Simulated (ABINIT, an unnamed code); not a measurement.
# LiH2N (P-42_1m): G0W0 on several meshes in ABINIT

How does the mesh move the gap of LiH2N (P-42_1m)?

Program: ABINIT 10.8.3. Level of theory: LDA and many-body steps on it, plane waves. Results are calculated unless marked as measured.

Report form: the programs' logs are mostly left out.

## 1. The structure

Symmetry: P-42_1m, No. 113, tetragonal system. Conventional cell: a = 3.550 Å, b = 3.550 Å, c = 4.748 Å, α = 90.00°, β = 90.00°, γ = 90.00°. Nearest to Li lie 4 N at 2.06 Å. Nearest to H lie 1 N at 1.02 Å. N has 2 H at 1.02 Å and 4 Li at 2.06 Å nearest. Farther neighbours and most contacts between anions are not listed.

The cell and positions are those that the Materials Project relaxed with its own functionals (PBE, PBE+U or r2SCAN), kept fixed.

## 2. Empty states on the mesh, 4×4×2 mesh, 115 bands

This step: ABINIT 10.8.3; DFT, LDA, plane waves, norm-conserving pseudopotentials.

The sums over transitions need many empty states on a uniform mesh; this step solves for them.

The input, run.abi:

```
acell 3*1.0 Angstrom
rprim 
  3.549629640000 0.000000000000 0.000000000000
  0.000000000000 3.549629640000 0.000000000000
  0.000000000000 0.000000000000 4.747717750000
ntypat 3
znucl 3 1 7
natom 8
typat 1 1 2 2 2 2 3 3
xred 
  0.500000000000 0.500000000000 0.000000000000
  0.000000000000 0.000000000000 0.000000000000
  0.155680380000 0.655680380000 0.640877360000
  0.344319620000 0.155680380000 0.359122640000
  0.844319620000 0.344319620000 0.640877360000
  0.655680380000 0.844319620000 0.359122640000
  0.000000000000 0.500000000000 0.780522380000
  0.500000000000 0.000000000000 0.219477620000
pp_dirpath "pseudos"
pseudos "Li.upf, H.upf, N.upf"
ecut 36
ngkpt 4 4 2
nshiftk 1
shiftk 0 0 0
kptopt 1
chksymbreak 0
irdden 1
istwfk *1
nband 115
prtvol 0
optdriver 6
gwr_task "HDIAGO"
paral_kgb 0
occopt 1
indata_prefix "in"
outdata_prefix "out"
tmpdata_prefix "tmp"
```

Started as:

```sh
$ OMP_NUM_THREADS=1 mpirun -n 4 abinit run.abi > log
```

Wall time 2.8 min (4 MPI ranks of Intel Xeon Platinum 8259CL at 2.50GHz (Skylake/Cascade Lake), shared host); peak memory 4 GiB.

Numbers from this step:

```yaml
gap: 3.308 eV
k_of_the_valence_top: 0, 0, 0
k_of_the_conduction_bottom: 0, 0, 0
least_direct_gap: 3.308 eV
k_points_computed: 12
lowest_point_of_the_top_converged_band_above_the_valence_top: 72.5605 eV
```

On this mesh the gap is 3.308 eV.

The density comes from a self-consistent run that is not shown.

## 3. Screening, 4×4×2 mesh, 49 bands, screening to 114.3 eV

The RPA dielectric matrix is built and inverted for each q.

This step: RPA screening on LDA, plane waves, norm-conserving pseudopotentials.

Edit run.abi of step 2 so:

```diff
@@ -26,10 +26,11 @@
 chksymbreak 0
-irdden 1
 istwfk *1
-nband 115
-prtvol 0
-optdriver 6
-gwr_task "HDIAGO"
-paral_kgb 0
 occopt 1
+irdwfk 1
+optdriver 3
+nband 49
+ecuteps 4.2
+inclvkb 2
+awtr 1
+symchi 1
 indata_prefix "in"
```

Wall time 25 s (4 MPI ranks); peak memory 0.89 GiB; 99 s of CPU time.

This step gave:

```
ε∞ with local fields, on this mesh, along the program's q direction : 2.792
the same without local fields                                       : 3.107
plasma frequency                                                    : 21.47 eV
plane waves in the screening matrix                                 : 157
```

Local fields lower ε∞ by 10 %. On a Γ-centred mesh this coarse the value itself is usually too large, while a short band sum pulls it down.

## 4. 4×4×2

The self-energy is evaluated for the states that the input lists, and the levels follow from it, in one-shot runs by the linearised quasiparticle equation.

This step: G0W0 on LDA, plane waves, norm-conserving pseudopotentials.

Edit run.abi of step 3 so:

```diff
@@ -29,8 +29,15 @@
 irdwfk 1
-optdriver 3
+optdriver 4
 nband 49
+gwcalctyp 0
+ecutsigx 36
+symsigma 1
+nkptgw 1
+kptgw 
+  0.0000000000 0.0000000000 0.0000000000
+bdgw 
+  9 12
 ecuteps 4.2
-inclvkb 2
-awtr 1
-symchi 1
+irdscr 1
+ppmodel 1
 indata_prefix "in"
```

The job ended after 5 s (4 MPI ranks; peak memory 0.64 GiB; 19 s of CPU time).

This step gave:

| Property | Result |
| --- | --- |
| G0W0 gap on the points computed | 5.564 eV |
| starting gap on the mesh | 3.308 eV |
| k of the valence top | 0, 0, 0 |
| k of the conduction bottom | 0, 0, 0 |
| Z at the valence top | 0.795 |
| Z at the conduction bottom | 0.844 |
| least direct G0W0 gap on the computed points | 5.564 eV |

The gap on the mesh goes from 3.31 eV to 5.56 eV, a correction of +2.26 eV.

## 5. Empty states on the mesh, 2×2×2 mesh, 53 bands

This step: DFT, LDA, plane waves, norm-conserving pseudopotentials.

Edit run.abi of step 4 so:

```diff
@@ -21,3 +21,3 @@
 ecut 36
-ngkpt 4 4 2
+ngkpt 2 2 2
 nshiftk 1
@@ -26,18 +26,10 @@
 chksymbreak 0
+iscf -2
+irdden 1
 istwfk *1
-occopt 1
-irdwfk 1
-optdriver 4
-nband 49
-gwcalctyp 0
-ecutsigx 36
-symsigma 1
-nkptgw 1
-kptgw 
-  0.0000000000 0.0000000000 0.0000000000
-bdgw 
-  9 12
-ecuteps 4.2
-irdscr 1
-ppmodel 1
+nband 53
+nbdbuf 4
+tolwfr 1e-09
+nstep 60
+prtvol 0
 indata_prefix "in"
```

The job ended after 13 s (4 MPI ranks; peak memory 0.31 GiB).

This step gave:

```yaml
gap: 3.308 eV
k_of_the_valence_top: 0, 0, 0
k_of_the_conduction_bottom: 0, 0, 0
least_direct_gap: 3.308 eV
k_points_computed: 6
lowest_point_of_the_top_converged_band_above_the_valence_top: 37.53 eV
```

On this mesh the gap is 3.308 eV.

## 6. Screening, 2×2×2 mesh, 49 bands, screening to 114.3 eV

This step: RPA screening on LDA, plane waves, norm-conserving pseudopotentials.

Edit run.abi of step 5 so:

```diff
@@ -26,10 +26,11 @@
 chksymbreak 0
-iscf -2
-irdden 1
 istwfk *1
-nband 53
-nbdbuf 4
-tolwfr 1e-09
-nstep 60
-prtvol 0
+occopt 1
+irdwfk 1
+optdriver 3
+nband 49
+ecuteps 4.2
+inclvkb 2
+awtr 1
+symchi 1
 indata_prefix "in"
```

Wall time 7.3 s (4 MPI ranks); peak memory 0.62 GiB.

This step gave:

* ε∞ with local fields, on this mesh, along the program's q direction: 3.131
* the same without local fields: 3.465
* plasma frequency: 21.47 eV
* plane waves in the screening matrix: 157

## 7. 2×2×2

This step: G0W0 on LDA, plane waves, norm-conserving pseudopotentials.

Edit run.abi of step 6 so:

```diff
@@ -29,8 +29,15 @@
 irdwfk 1
-optdriver 3
+optdriver 4
 nband 49
+gwcalctyp 0
+ecutsigx 36
+symsigma 1
+nkptgw 1
+kptgw 
+  0.0000000000 0.0000000000 0.0000000000
+bdgw 
+  9 12
 ecuteps 4.2
-inclvkb 2
-awtr 1
-symchi 1
+irdscr 1
+ppmodel 1
 indata_prefix "in"
```

It took 4.2 s on 4 MPI ranks; peak memory 0.38 GiB.

Numbers from this step:

```
G0W0 gap on the points computed              : 5.494 eV
starting gap on the mesh                     : 3.308 eV
k of the valence top                         : 0, 0, 0
k of the conduction bottom                   : 0, 0, 0
Z at the valence top                         : 0.795
Z at the conduction bottom                   : 0.842
least direct G0W0 gap on the computed points : 5.494 eV
```

Against G0W0 in ABINIT (4×4×2 mesh, 49 bands, screening to 114.3 eV, Godby-Needs plasmon pole), the gap moves by −0.070 eV.

## 8. Empty states on the mesh, 4×4×4 mesh, 53 bands

This step: DFT, LDA, plane waves, norm-conserving pseudopotentials.

Edit run.abi of step 7 so:

```diff
@@ -21,3 +21,3 @@
 ecut 36
-ngkpt 2 2 2
+ngkpt 4 4 4
 nshiftk 1
@@ -26,18 +26,10 @@
 chksymbreak 0
+iscf -2
+irdden 1
 istwfk *1
-occopt 1
-irdwfk 1
-optdriver 4
-nband 49
-gwcalctyp 0
-ecutsigx 36
-symsigma 1
-nkptgw 1
-kptgw 
-  0.0000000000 0.0000000000 0.0000000000
-bdgw 
-  9 12
-ecuteps 4.2
-irdscr 1
-ppmodel 1
+nband 53
+nbdbuf 4
+tolwfr 1e-09
+nstep 60
+prtvol 0
 indata_prefix "in"
```

Wall time 32 s (4 MPI ranks); peak memory 0.35 GiB.

This step gave:

```
gap                                                           : 3.308 eV
k of the valence top                                          : 0, 0, 0
k of the conduction bottom                                    : 0, 0, 0
least direct gap                                              : 3.308 eV
k points computed                                             : 18
lowest point of the top converged band, above the valence top : 36.67 eV
```

On this mesh the gap is 3.308 eV.

## 9. Screening, 4×4×4 mesh, 49 bands, screening to 114.3 eV

This step: RPA screening on LDA, plane waves, norm-conserving pseudopotentials.

Edit run.abi of step 8 so:

```diff
@@ -26,10 +26,11 @@
 chksymbreak 0
-iscf -2
-irdden 1
 istwfk *1
-nband 53
-nbdbuf 4
-tolwfr 1e-09
-nstep 60
-prtvol 0
+occopt 1
+irdwfk 1
+optdriver 3
+nband 49
+ecuteps 4.2
+inclvkb 2
+awtr 1
+symchi 1
 indata_prefix "in"
```

Run time: 54 s. Hardware: 4 MPI ranks; peak memory 1.2 GiB.

Numbers from this step:

| Property | Result |
| --- | --- |
| ε∞ with local fields, on this mesh, along the program's q direction | 2.786 |
| the same without local fields | 3.100 |
| plasma frequency | 21.47 eV |
| plane waves in the screening matrix | 157 |

## 10. 4×4×4

This step: G0W0 on LDA, plane waves, norm-conserving pseudopotentials.

Edit run.abi of step 9 so:

```diff
@@ -29,8 +29,15 @@
 irdwfk 1
-optdriver 3
+optdriver 4
 nband 49
+gwcalctyp 0
+ecutsigx 36
+symsigma 1
+nkptgw 1
+kptgw 
+  0.0000000000 0.0000000000 0.0000000000
+bdgw 
+  9 12
 ecuteps 4.2
-inclvkb 2
-awtr 1
-symchi 1
+irdscr 1
+ppmodel 1
 indata_prefix "in"
```

Run time: 5.6 s. Hardware: 4 MPI ranks; peak memory 0.81 GiB; 21 s of CPU time.

Numbers from this step:

| Quantity | Value |
| --- | --- |
| G0W0 gap on the points computed | 5.606 eV |
| starting gap on the mesh | 3.308 eV |
| k of the valence top | 0, 0, 0 |
| k of the conduction bottom | 0, 0, 0 |
| least direct G0W0 gap on the computed points | 5.606 eV |

Against G0W0 in ABINIT (4×4×2 mesh, 49 bands, screening to 114.3 eV, Godby-Needs plasmon pole), the gap moves by +0.042 eV.

## 11. The runs together

Times are wall times on 4 MPI ranks of Intel Xeon Platinum 8259CL at 2.50GHz (Skylake/Cascade Lake), shared host, good to a factor of about two. A run's time includes the screening step that it read.

```
  run   mesh  bands  screening cutoff (eV)  DFT gap (eV)  gap on the mesh (eV)  direct (eV)  ε∞ used  time
4×4×2  4×4×2     49                  114.3         3.308                 5.564        5.564     2.79  30 s
2×2×2  2×2×2     49                  114.3         3.308                 5.494        5.494     3.13  12 s
4×4×4  4×4×4     49                  114.3         3.308                 5.606        5.606     2.79  59 s
```

## 12. Results

```
4×4×2        : 5.564 eV
2×2×2        : 5.494 eV
4×4×4        : 5.606 eV
known limits : not at the basis limit; coarse k mesh
```

In words: 2×2×2: −0.070 eV against 4×4×2. 4×4×4: +0.042 eV against 4×4×2. Bands and cutoff are finite, so the gap is not at the basis limit. The miss can reach some tenths of an eV and take either sign; the mesh is an error of its own. In the G0W0 runs levels were corrected at 1 k point alone, so a gap called «on the mesh» is the least over those, and an edge elsewhere would be missed. The 4×4×2 mesh is coarse for this cell, which bears on the long-range parts of exchange and screening.

[Paths, hosts, dates, memory and timing lines, banners, echoed tables and standing remarks are left out of the program output.]

[Logs are printed without paths, hosts, clocks, repeated set-up lines and the standing remarks that a program may print on its own settings, such as how far it seeks lower states.]

[Runs of the session that timed out or met a known fault of the program may be left out.]

[Hosts, paths, dates, database ids (printed as entryN), source tags and the programs' standing remarks are cut or masked in the printed files.]

[G0W0 gaps are taken among the corrected bands and points alone; a level outside them can change the order at an edge.]

[Where the unnamed code stands beside ABINIT at settings called matched, ABINIT's density can come from a denser mesh and the files from another edition; pairs whose starting gaps differed by over 0.03 eV were left out, so agreement reads better than it is.]
